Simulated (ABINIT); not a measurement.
Planning a run of ABINIT 10.8.3.22 (patched build) on BeS (F-43m). The input:

```
acell 3*1.0 Angstrom
rprim 
  0.000000000000 2.425000000000 2.425000000000
  2.425000000000 0.000000000000 2.425000000000
  2.425000000000 2.425000000000 -0.000000000000
ntypat 2
znucl 4 16
natom 2
typat 1 2
xred 
  0.000000000000 0.000000000000 0.000000000000
  0.250000000000 0.250000000000 0.250000000000
pp_dirpath "pseudos"
pseudos "Be.upf, S.upf"
ecut 38
ngkpt 4 4 4
nshiftk 1
shiftk 0 0 0
kptopt 1
chksymbreak 0
istwfk *1
occopt 1
irdwfk 1
optdriver 99
bs_calctype 1
mbpt_sciss 1.258 eV
bs_loband 3
nband 9
bs_exchange_term 1
bs_coulomb_term 21
bs_coupling 0
bs_algorithm 2
bs_freq_mesh 0 13 0.1 eV
zcut 0.15 eV
ecuteps 4
ecutwfn 19
inclvkb 2
mdf_epsinf 5.73
irdden 1
bs_haydock_niter 300
bs_haydock_tol -0.02 0
indata_prefix "in"
outdata_prefix "out"
tmpdata_prefix "tmp"
```

The database entry behind the starting cell differs from later determinations by our own check (0.1 to 0.3 % short, probably kX units), so it need not match the best structure at ambient conditions.

```sh
abinit run.abi > log
```

Question: How long will it take on 1 MPI rank of Intel Xeon Platinum 8375C at 2.90GHz (Ice Lake), shared host, and how much memory?

It took 31 s; on shared hardware allow 16 s to 63 s. Peak host memory was 0.07 GiB.

The kernel grows as the square of the matrix size, and full diagonalisation as its cube.

[Paths, hosts, dates, memory and timing lines, banners, echoed tables and standing remarks are left out of the program output.]

[Logs are printed without paths, hosts, clocks, repeated set-up lines and the standing remarks that a program may print on its own settings, such as how far it seeks lower states.]

[Runs of the session that timed out or met a known fault of the program may be left out.]

[Hosts, paths, dates, database ids (printed as entryN), source tags and the programs' standing remarks are cut or masked in the printed files.]

[G0W0 gaps are taken among the corrected bands and points alone; a level outside them can change the order at an edge.]

[Where the unnamed code stands beside ABINIT at settings called matched, ABINIT's density can come from a denser mesh and the files from another edition; pairs whose starting gaps differed by over 0.03 eV were left out, so agreement reads better than it is.]
